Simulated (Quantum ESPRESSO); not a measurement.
# CdS (Hawleyite): functionals and potentials for phonons, part 3 of 4

Wanted: the same phonon run on CdS (Hawleyite) at several levels.

Quantum ESPRESSO 7.5; DFT LDA, scalar-relativistic, plane waves, GBRV ultrasoft pseudopotentials.

So far, highest optical zone-centre mode (no LO-TO term) (cm⁻¹): step 7 (zone-centre analysis) 245.

**10. Relaxing the cell and atoms, PBE, GBRV ultrasoft**

Level of this step: DFT PBE, scalar-relativistic, plane waves, GBRV ultrasoft pseudopotentials (Quantum ESPRESSO).

relax.in reads:

```
&CONTROL
  calculation   = 'vc-relax'
  prefix        = 'x'
  outdir        = './tmp'
  pseudo_dir    = './pseudo'
  tprnfor       = .true.
  tstress       = .true.
  forc_conv_thr = 2.0d-05
  etot_conv_thr = 1.0d-07
  nstep         = 40
/
&SYSTEM
  ibrav       = 0
  nat         = 2
  ntyp        = 2
  ecutwfc     = 48
  ecutrho     = 288.0
  occupations = 'fixed'
  nbnd        = 11
/
&ELECTRONS
  conv_thr         = 1.0d-11
  mixing_beta      = 0.7
  electron_maxstep = 100
/
&IONS
/
&CELL
  press_conv_thr = 0.2
/
ATOMIC_SPECIES
 Cd    112.4140  Cd.upf
 S      32.0600  S.upf
CELL_PARAMETERS angstrom
    -2.967610812    0.000000000    2.967610812
     0.000000000    2.967610812    2.967610812
    -2.967610812    2.967610812    0.000000000
ATOMIC_POSITIONS crystal
 Cd     0.000000000   0.000000000   0.000000000
 S      0.250000000   0.250000000   0.250000000
K_POINTS automatic
 8 8 8 0 0 0
```

On the command line:

```console
OMP_NUM_THREADS=1 mpirun -n 4 pw.x -nk 4 -in relax.in > relax.out
```

What it wrote:

```text
[banners, grids, parts of the stress and lines that vanish by symmetry left out]
[banner, memory and clock lines left out]
Program PWSCF v.7.5

[...]
kinetic-energy cutoff     =      48.0000  Ry
     charge density cutoff     =     288.0000  Ry
     scf convergence threshold =      1.0E-11
[...]
energy convergence thresh.=      1.0E-07
     force convergence thresh. =      2.0E-05
     press convergence thresh. =      2.0E-01
     Exchange-correlation=  SLA  PW   PBX  PBC
                           (   1   4   3   4   0   0   0)
[...]
24 Sym. Ops. (no inversion) found
[...]
number of k points=    29
[...]
End of self-consistent calculation
[...]
highest occupied, lowest unoccupied level (ev):     4.9793    5.9824
!    total energy              =    -138.91718050 Ry
[...]
convergence has been achieved in  12 iterations
[...]
kinetic-energy cutoff     =      48.0000  Ry
     charge density cutoff     =     288.0000  Ry
     scf convergence threshold =      1.0E-13
[...]
press convergence thresh. =      2.0E-01
     Exchange-correlation=  SLA  PW   PBX  PBC
                           (   1   4   3   4   0   0   0)
[...]
24 Sym. Ops. (no inversion) found
[...]
number of k points=    29
[...]
End of self-consistent calculation
[...]
highest occupied, lowest unoccupied level (ev):     5.0202    6.0306
!    total energy              =    -138.91717003 Ry
[...]
convergence has been achieved in  19 iterations
[...]
atom    1 type  1   force =    -0.00000000   -0.00000000    0.00000000
     atom    2 type  2   force =     0.00000000    0.00000000   -0.00000000
     Total force =     0.000000     Total SCF correction =     0.000000
[...]
total   stress  (Ry/bohr**3)                   (kbar)     P=        0.09
[...]
XML data file, charge density, pseudopotentials, collected wavefunctions
```

Run time: 30 s. Hardware: 4 MPI ranks of Arm Neoverse V1, shared host.

Step by step:

```
step  energy less that of the first step (eV)  largest force (eV/Å)  pressure (GPa)  volume (Å³)
   1                                   0.0000                0.0000           -0.17        52.27
   2                                   0.0000                0.0000           -0.13        52.22
   3                                  -0.0001                0.0000           -0.06        52.15
   4                                  -0.0001                0.0000            0.00        52.09
   5                                  -0.0001                0.0000            0.00        52.09
   6                                   0.0001                0.0000            0.01        52.09
```

```
conventional cell, symmetrised  before  after  change
                         a (Å)   5.935  5.929  -0.1 %
                         b (Å)   5.935  5.929  -0.1 %
                         c (Å)   5.935  5.929  -0.1 %
              volume (Å³/atom)   26.13  26.05  -0.3 %
```

Final coordinates:

```xyz
2
Lattice="-2.9643 0.0000 2.9643 0.0000 2.9643 2.9643 -2.9643 2.9643 0.0000" Properties=species:S:1:pos:R:3 pbc="T T T"
Cd    0.0000    0.0000    0.0000
S    -1.4821    1.4821    1.4821
```

Read from the output:

```
volume per atom   : 26.05 Å³
pressure          : 0.009 GPa
gap on the k-mesh : 1.010 eV
```

The volume changes by -0.3 % from the cell with which this run began.

**11. Ground state, PBE, GBRV ultrasoft**

scf.in reads:

```
&CONTROL
  calculation = 'scf'
  prefix      = 'x'
  outdir      = './tmp'
  pseudo_dir  = './pseudo'
  tprnfor     = .true.
  tstress     = .true.
/
&SYSTEM
  ibrav       = 0
  nat         = 2
  ntyp        = 2
  ecutwfc     = 40.0
  ecutrho     = 240.0
  occupations = 'fixed'
  nbnd        = 11
/
&ELECTRONS
  conv_thr         = 1.0d-12
  mixing_beta      = 0.7
  electron_maxstep = 100
/
ATOMIC_SPECIES
 Cd    112.4140  Cd.upf
 S      32.0600  S.upf
CELL_PARAMETERS angstrom
    -2.964270296    0.000000000    2.964270296
     0.000000000    2.964270296    2.964270296
    -2.964270296    2.964270296    0.000000000
ATOMIC_POSITIONS crystal
 Cd     0.000000000   0.000000000   0.000000000
 S      0.250000000   0.250000000   0.250000000
K_POINTS automatic
 8 8 8 0 0 0
```

On the command line:

```console
OMP_NUM_THREADS=1 mpirun -n 4 pw.x -nk 4 -in scf.in > scf.out
```

What it wrote:

```text
[banners, grids, parts of the stress and lines that vanish by symmetry left out]
[banner, memory and clock lines left out]
Program PWSCF v.7.5

[...]
kinetic-energy cutoff     =      40.0000  Ry
     charge density cutoff     =     240.0000  Ry
     scf convergence threshold =      1.0E-12
[...]
Exchange-correlation=  SLA  PW   PBX  PBC
                           (   1   4   3   4   0   0   0)
[...]
24 Sym. Ops. (no inversion) found
[...]
number of k points=    29
[...]
End of self-consistent calculation
[...]
highest occupied, lowest unoccupied level (ev):     5.0202    6.0306
!    total energy              =    -138.91668486 Ry
[...]
convergence has been achieved in  12 iterations
[...]
atom    1 type  1   force =    -0.00000000    0.00000000   -0.00000000
     atom    2 type  2   force =    -0.00000000   -0.00000000    0.00000000
     Total force =     0.000000     Total SCF correction =     0.000000
[...]
total   stress  (Ry/bohr**3)                   (kbar)     P=        0.33
[...]
XML data file, charge density, pseudopotentials, collected wavefunctions
```

The job ended after 5 s (4 MPI ranks).

Numbers from this step:

```
pressure : 0.033 GPa
```

**12. Zone-centre response, PBE, GBRV ultrasoft**

It starts from a fresh copy of the ground state of step 11.

ph.in reads:

```
phonons
&INPUTPH
  prefix = 'x'
  outdir = './tmp'
  fildyn = 'g.dyn'
  tr2_ph = 1.0d-18
  epsil  = .true.
/
0.000000000000 0.000000000000 0.000000000000
```

On the command line:

```console
OMP_NUM_THREADS=1 mpirun -n 4 ph.x -nk 4 -in ph.in > ph.out
```

What it wrote:

```text
[banners, grids, parts of the stress and lines that vanish by symmetry left out]
[banner, memory and clock lines left out]
Program PHONON v.7.5

[...]
Exchange-correlation= PBE
                           (   1   4   3   4   0   0   0)
[...]
kinetic-energy cut-off    =      40.0000  Ry
     charge density cut-off    =     240.0000  Ry
     convergence threshold     =      1.0E-18
[...]
Exchange-correlation= PBE
                           (   1   4   3   4   0   0   0)
[...]
q = (   0.0000000   0.0000000   0.0000000 )
     25 Sym.Ops. (with q -> -q+G )
     G cutoff =  381.5178  (  22219 G-vectors)     FFT grid: ( 40, 40, 40)
     G cutoff =  254.3452  (  12039 G-vectors)  smooth grid: ( 32, 32, 32)
     number of k points=    29
[...]
Mode symmetry, T_d (-43m)  point group:
[...]
Dielectric constant
[...]
End of electric fields calculation
          Dielectric constant in cartesian axis
[...]
Ey  (        0.00000        2.26500       -0.00000 )
      Ez  (        0.00000       -0.00000        2.26500 )
           atom    2  S     Mean Z*:       -2.27532
      Ex  (       -2.27532        0.00000       -0.00000 )
      Ey  (        0.00000       -2.27532        0.00000 )
      Ez  (       -0.00000        0.00000       -2.27532 )
          Effective charges Sum: Mean:       -0.01032
[...]
Effective charges (d Force / dE) in cartesian axis with asr applied:
           atom    1  Cd    Mean Z*:        2.27016
[...]
atom    2  S     Mean Z*:       -2.27016
[...]
q = (    0.000000000   0.000000000   0.000000000 )
[...]
freq (    1) =       0.191624 [THz] =       6.391877 [cm-1]
     freq (    2) =       0.191624 [THz] =       6.391877 [cm-1]
     freq (    3) =       0.191624 [THz] =       6.391877 [cm-1]
     freq (    4) =       6.539893 [THz] =     218.147359 [cm-1]
     freq (    5) =       6.539893 [THz] =     218.147359 [cm-1]
     freq (    6) =       6.539893 [THz] =     218.147359 [cm-1]
[...]
Mode symmetry, T_d (-43m)  point group:
     freq (   1-   3) =          6.4  [cm-1]   --> T_2  G_15 P_4   I+R
     freq (   4-   6) =        218.1  [cm-1]   --> T_2  G_15 P_4   I+R
```

Run time: 72 s. Hardware: 4 MPI ranks.

This step gave:

```
miss of the charge sum rule                                       : 0.01032 e
largest acoustic frequency at the zone centre before the sum rule : 6.39 cm⁻¹
highest optical zone-centre mode (no LO-TO term)                  : 218.2 cm⁻¹
lowest optical zone-centre mode                                   : 218.2 cm⁻¹
mean high-frequency dielectric constant                           : 6.859
largest Born charge in size (third of the trace)                  : 2.275 e
```

Born charge (rows field, columns displacement), before the sum rule (e), principal values of the symmetric part by kind of site:

```
atom  atoms with these values    low  middle   high   mean
 Cd1                        1   2.27    2.27   2.27   2.27
  S2                        1  -2.28   -2.28  -2.28  -2.28
```

In full for S2:

```
-2.28  0.00  0.00
 0.00 -2.28  0.00
 0.00  0.00 -2.28
```

The acoustic modes at Γ come out as far as 6.4 cm⁻¹ from zero, where they should vanish, a small numerical error; the Born charges miss their sum rule by 0.010 e, which is good.

**13. Zone-centre analysis, PBE, GBRV ultrasoft**

dynmat.in reads:

```
&INPUT
  fildyn = 'g.dyn'
  asr    = 'simple'
  fileig = 'dynmat.eig'
  lperm  = .true.
/
```

On the command line:

```console
dynmat.x -in dynmat.in > dynmat.out
```

What it wrote:

```text
[banners, grids, parts of the stress and lines that vanish by symmetry left out]
[banner, memory and clock lines left out]
Program DYNMAT v.7.5

     Reading Dynamical Matrix from file g.dyn
     ...Force constants read
     ...epsilon and Z* read
     A direction for q was not specified:TO-LO splitting will be absent

     Polarizability (A^3 units)
     multiply by 0.338640 for Clausius-Mossotti correction
        24.288139   -0.000000    0.000000
         0.000000   24.288139    0.000000
[...]
IR activities are in (D/A)^2/amu units

# mode   [cm-1]    [THz]      IR
    1     -0.00   -0.0000    0.0000
    2     -0.00   -0.0000    0.0000
    3      0.00    0.0000    0.0000
    4    217.83    6.5304    4.7664
    5    217.83    6.5304    4.7664
    6    217.83    6.5304    4.7664

Electronic dielectric permittivity tensor (relative, adimensional)
[...]
... with zone-center polar mode contributions
[...]
-0.000000   10.971540   -0.000000
         0.000000   -0.000000   10.971540
```

It took 0.45 s on 1 thread.

This step gave:

```
highest optical zone-centre mode (no LO-TO term) : 217.8 cm⁻¹
lowest optical zone-centre mode                  : 217.8 cm⁻¹
```

Unit eigenvectors of the mass-weighted matrix after the sum rule; no LO-TO term. Modes at Γ, with each element's share of the kinetic energy:

```
mode  frequency (cm⁻¹)  symmetry  Cd %  S %
   1               0.0  acoustic    78   22
   2               0.0  acoustic    78   22
   3               0.0  acoustic    78   22
   4             217.8        T2    22   78
   5             217.8        T2    22   78
   6             217.8        T2    22   78
```

With PBE and GBRV ultrasoft the highest optical mode lies at 218 cm⁻¹, -11.2 % from the first level, in a cell 8.9 % larger.

**14. A frozen mode, PBE, GBRV ultrasoft**

The atoms are moved along one mode, by 0.015 Å at most in any Cartesian component, and the restoring forces give its frequency without the response code: a check of the response kernel of this functional.

frozen.in, as its differences from scf.in of step 11:

```diff
@@ -6,3 +6,2 @@
   tprnfor     = .true.
-  tstress     = .true.
 /
@@ -18,3 +17,3 @@
 &ELECTRONS
-  conv_thr         = 1.0d-12
+  conv_thr         = 1.0d-11
   mixing_beta      = 0.7
@@ -30,4 +29,4 @@
 ATOMIC_POSITIONS crystal
- Cd     0.000000000   0.000000000   0.000000000
- S      0.250000000   0.250000000   0.250000000
+ Cd    -0.000721623  -0.000721623   0.000721623
+ S      0.252530134   0.252530134   0.247469866
 K_POINTS automatic
```

On the command line:

```console
OMP_NUM_THREADS=1 mpirun -n 4 pw.x -nk 4 -in frozen.in > frozen.out
```

What it wrote:

```text
[banners, grids, parts of the stress and lines that vanish by symmetry left out]
[banner, memory and clock lines left out]
Program PWSCF v.7.5

     Message from routine setup:
     using ibrav=0 with symmetry is DISCOURAGED, use correct ibrav instead

     G-vector sticks info

     bravais-lattice index     =            0
     lattice parameter (alat)  =       7.9219  a.u.
     unit-cell volume          =     351.5443 (a.u.)^3
     number of atoms/cell      =            2
     number of atomic types    =            2
     number of electrons       =        18.00
     number of Kohn-Sham states=           11
     kinetic-energy cutoff     =      40.0000  Ry
     charge density cutoff     =     240.0000  Ry
     scf convergence threshold =      1.0E-11
     mixing beta               =       0.7000
     number of iterations used =            8  plain     mixing
     Exchange-correlation=  SLA  PW   PBX  PBC
                           (   1   4   3   4   0   0   0)

     celldm(1)=   7.921942  celldm(2)=   0.000000  celldm(3)=   0.000000
     celldm(4)=   0.000000  celldm(5)=   0.000000  celldm(6)=   0.000000

     crystal axes: (cart. coord. in units of alat)
               a(1) = (  -0.707107   0.000000   0.707107 )
               a(2) = (   0.000000   0.707107   0.707107 )
               a(3) = (  -0.707107   0.707107   0.000000 )

     reciprocal axes: (cart. coord. in units 2 pi/alat)
               b(1) = ( -0.707107 -0.707107  0.707107 )
               b(2) = (  0.707107  0.707107  0.707107 )
               b(3) = ( -0.707107  0.707107 -0.707107 )

     PseudoPot. # 1 for Cd read from file:
     ./pseudo/Cd.upf
     Pseudo is Ultrasoft + core correction, Zval = 12.0
     Using radial grid of  889 points,  6 beta functions with:
                l(1) =   0
                l(2) =   0
                l(3) =   1
                l(4) =   1
                l(5) =   2
                l(6) =   2
     Q(r) pseudized with  6 coefficients,  rinner =    1.000   1.000   1.000
                                                       1.000   1.000

     PseudoPot. # 2 for S  read from file:
     ./pseudo/S.upf
     Pseudo is Ultrasoft + core correction, Zval =  6.0
     Using radial grid of  907 points,  6 beta functions with:
                l(1) =   0
                l(2) =   0
                l(3) =   1
                l(4) =   1
                l(5) =   2
                l(6) =   2
     Q(r) pseudized with  8 coefficients,  rinner =    1.300   1.300   1.300
                                                       1.300   1.300

     atomic species   valence    mass     pseudopotential
     Cd               12.00   112.41400     Cd( 1.00)
     S                 6.00    32.06000     S ( 1.00)

      4 Sym. Ops. (no inversion) found

   Cartesian axes

     site n.     atom                  positions (alat units)
         1        Cd     tau(   1) = (   0.0000000  -0.0000000  -0.0010205  )
         2        S      tau(   2) = (  -0.3535534   0.3535534   0.3571315  )

     number of k points=    95
                       cart. coord. in units 2pi/alat
        k(    1) = (   0.0000000   0.0000000   0.0000000), wk =   0.0039062
        k(    2) = (  -0.0883883   0.0883883  -0.0883883), wk =   0.0156250
        k(    3) = (  -0.1767767   0.1767767  -0.1767767), wk =   0.0156250
        [... further k-points left out ...]

     Dense  grid:    22219 G-vectors     FFT dimensions: (  40,  40,  40)

     Smooth grid:    12039 G-vectors     FFT dimensions: (  32,  32,  32)

     Check: negative core charge=   -0.000002

     Initial potential from superposition of free atoms

     starting charge      17.4999, renormalised to      18.0000

     negative rho (up, down):  2.341E-02 0.000E+00
     Starting wfcs are   13 randomized atomic wfcs

     per-process dynamical memory:    35.3 Mb

     Self-consistent Calculation

     iteration #  1     ecut=    40.00 Ry     beta= 0.70
     Davidson diagonalization with overlap
     ethr =  1.00E-02,  avg # of iterations =  2.9

     Threshold (ethr) on eigenvalues was too large:
     Diagonalizing with lowered threshold

     Davidson diagonalization with overlap
     ethr =  6.01E-04,  avg # of iterations =  2.0

     negative rho (up, down):  2.253E-02 0.000E+00

     total energy              =    -138.86675398 Ry
     estimated scf accuracy    <       0.11089683 Ry

     iteration #  2     ecut=    40.00 Ry     beta= 0.70
     Davidson diagonalization with overlap
     ethr =  6.16E-04,  avg # of iterations =  2.3

     negative rho (up, down):  2.316E-02 0.000E+00

     total energy              =    -138.90388978 Ry
     estimated scf accuracy    <       0.06551261 Ry

     iteration #  3     ecut=    40.00 Ry     beta= 0.70
     Davidson diagonalization with overlap
     ethr =  3.64E-04,  avg # of iterations =  2.0

     negative rho (up, down):  2.334E-02 0.000E+00

     total energy              =    -138.91620730 Ry
     estimated scf accuracy    <       0.00061835 Ry

     iteration #  4     ecut=    40.00 Ry     beta= 0.70
     Davidson diagonalization with overlap
     c_bands:  1 eigenvalues not converged
     ethr =  3.44E-06,  avg # of iterations =  5.9

     negative rho (up, down):  2.335E-02 0.000E+00

     total energy              =    -138.91657678 Ry
     estimated scf accuracy    <       0.00018051 Ry

     iteration #  5     ecut=    40.00 Ry     beta= 0.70
     Davidson diagonalization with overlap
     ethr =  1.00E-06,  avg # of iterations =  3.5

     negative rho (up, down):  2.338E-02 0.000E+00

     total energy              =    -138.91661683 Ry
     estimated scf accuracy    <       0.00001815 Ry

     iteration #  6     ecut=    40.00 Ry     beta= 0.70
     Davidson diagonalization with overlap
     ethr =  1.01E-07,  avg # of iterations =  3.0

     negative rho (up, down):  2.341E-02 0.000E+00

     total energy              =    -138.91662435 Ry
     estimated scf accuracy    <       0.00000064 Ry

     iteration #  7     ecut=    40.00 Ry     beta= 0.70
     Davidson diagonalization with overlap
     ethr =  3.57E-09,  avg # of iterations =  5.8

     negative rho (up, down):  2.340E-02 0.000E+00

     total energy              =    -138.91662522 Ry
     estimated scf accuracy    <       0.00000014 Ry

     iteration #  8     ecut=    40.00 Ry     beta= 0.70
     Davidson diagonalization with overlap
     ethr =  7.98E-10,  avg # of iterations =  2.5

     negative rho (up, down):  2.340E-02 0.000E+00

     total energy              =    -138.91662525 Ry
     estimated scf accuracy    <          5.0E-09 Ry

     iteration #  9     ecut=    40.00 Ry     beta= 0.70
     Davidson diagonalization with overlap
     ethr =  2.79E-11,  avg # of iterations =  6.0

     negative rho (up, down):  2.340E-02 0.000E+00

     total energy              =    -138.91662526 Ry
     estimated scf accuracy    <          2.6E-09 Ry

     iteration # 10     ecut=    40.00 Ry     beta= 0.70
     Davidson diagonalization with overlap
     ethr =  1.42E-11,  avg # of iterations =  2.0

     negative rho (up, down):  2.340E-02 0.000E+00

     total energy              =    -138.91662526 Ry
     estimated scf accuracy    <          3.3E-10 Ry

     iteration # 11     ecut=    40.00 Ry     beta= 0.70
     Davidson diagonalization with overlap
     ethr =  1.85E-12,  avg # of iterations =  2.9

     negative rho (up, down):  2.340E-02 0.000E+00

     total energy              =    -138.91662526 Ry
     estimated scf accuracy    <          1.1E-11 Ry

     iteration # 12     ecut=    40.00 Ry     beta= 0.70
     Davidson diagonalization with overlap
     ethr =  1.00E-13,  avg # of iterations =  5.7

     negative rho (up, down):  2.340E-02 0.000E+00

     End of self-consistent calculation

          k = 0.0000 0.0000 0.0000 (  1459 PWs)   bands (ev):

    -7.0859  -2.5434  -2.5315  -2.5200  -2.1136  -2.1135   5.0126   5.0206
     5.0269   6.0310  11.5282

          k =-0.0884 0.0884-0.0884 (  1468 PWs)   bands (ev):

    -7.0298  -2.5235  -2.5099  -2.4716  -2.1143  -2.1140   4.0274   4.8994
     4.9143   6.8650  11.2517

     [... levels at further k-points left out ...]

     highest occupied, lowest unoccupied level (ev):     5.0269    6.0310

!    total energy              =    -138.91662526 Ry
     estimated scf accuracy    <          3.8E-12 Ry

     The total energy is the sum of the following terms:
     one-electron contribution =     -40.52053331 Ry
     hartree contribution      =      33.41238360 Ry
     xc contribution           =     -47.83860202 Ry
     ewald contribution        =     -83.96987353 Ry

     convergence has been achieved in  12 iterations

     negative rho (up, down):  2.340E-02 0.000E+00

     Forces acting on atoms (cartesian axes, Ry/au):

     atom    1 type  1   force =    -0.00000000   -0.00000000    0.00326903
     atom    2 type  2   force =     0.00000000    0.00000000   -0.00326903

     Total force =     0.004623     Total SCF correction =     0.000002

     XML data file, charge density, pseudopotentials, collected wavefunctions
```

Run time: 9.7 s. Hardware: 4 MPI ranks; 38 s of CPU time.

This step gave:

```yaml
gap_on_the_k_mesh: 1.004 eV
frequency_from_the_forces: 218 cm⁻¹
frequency_from_linear_response: 217.8 cm⁻¹
```

The forces give 218.0 cm⁻¹ against 217.8 cm⁻¹ from linear response after the sum rule and 218.2 cm⁻¹ before it.

(Part 3 of 4 ends here.)

[Host names and launcher messages were left out of these logs when they were recorded.]

[Logs are printed without paths, hosts, clocks, repeated set-up lines and the standing remarks that a program may print on its own settings, such as how far it seeks lower states.]

[Hosts, paths, dates, database ids (printed as entryN), source tags and the programs' standing remarks are cut or masked in the printed files.]
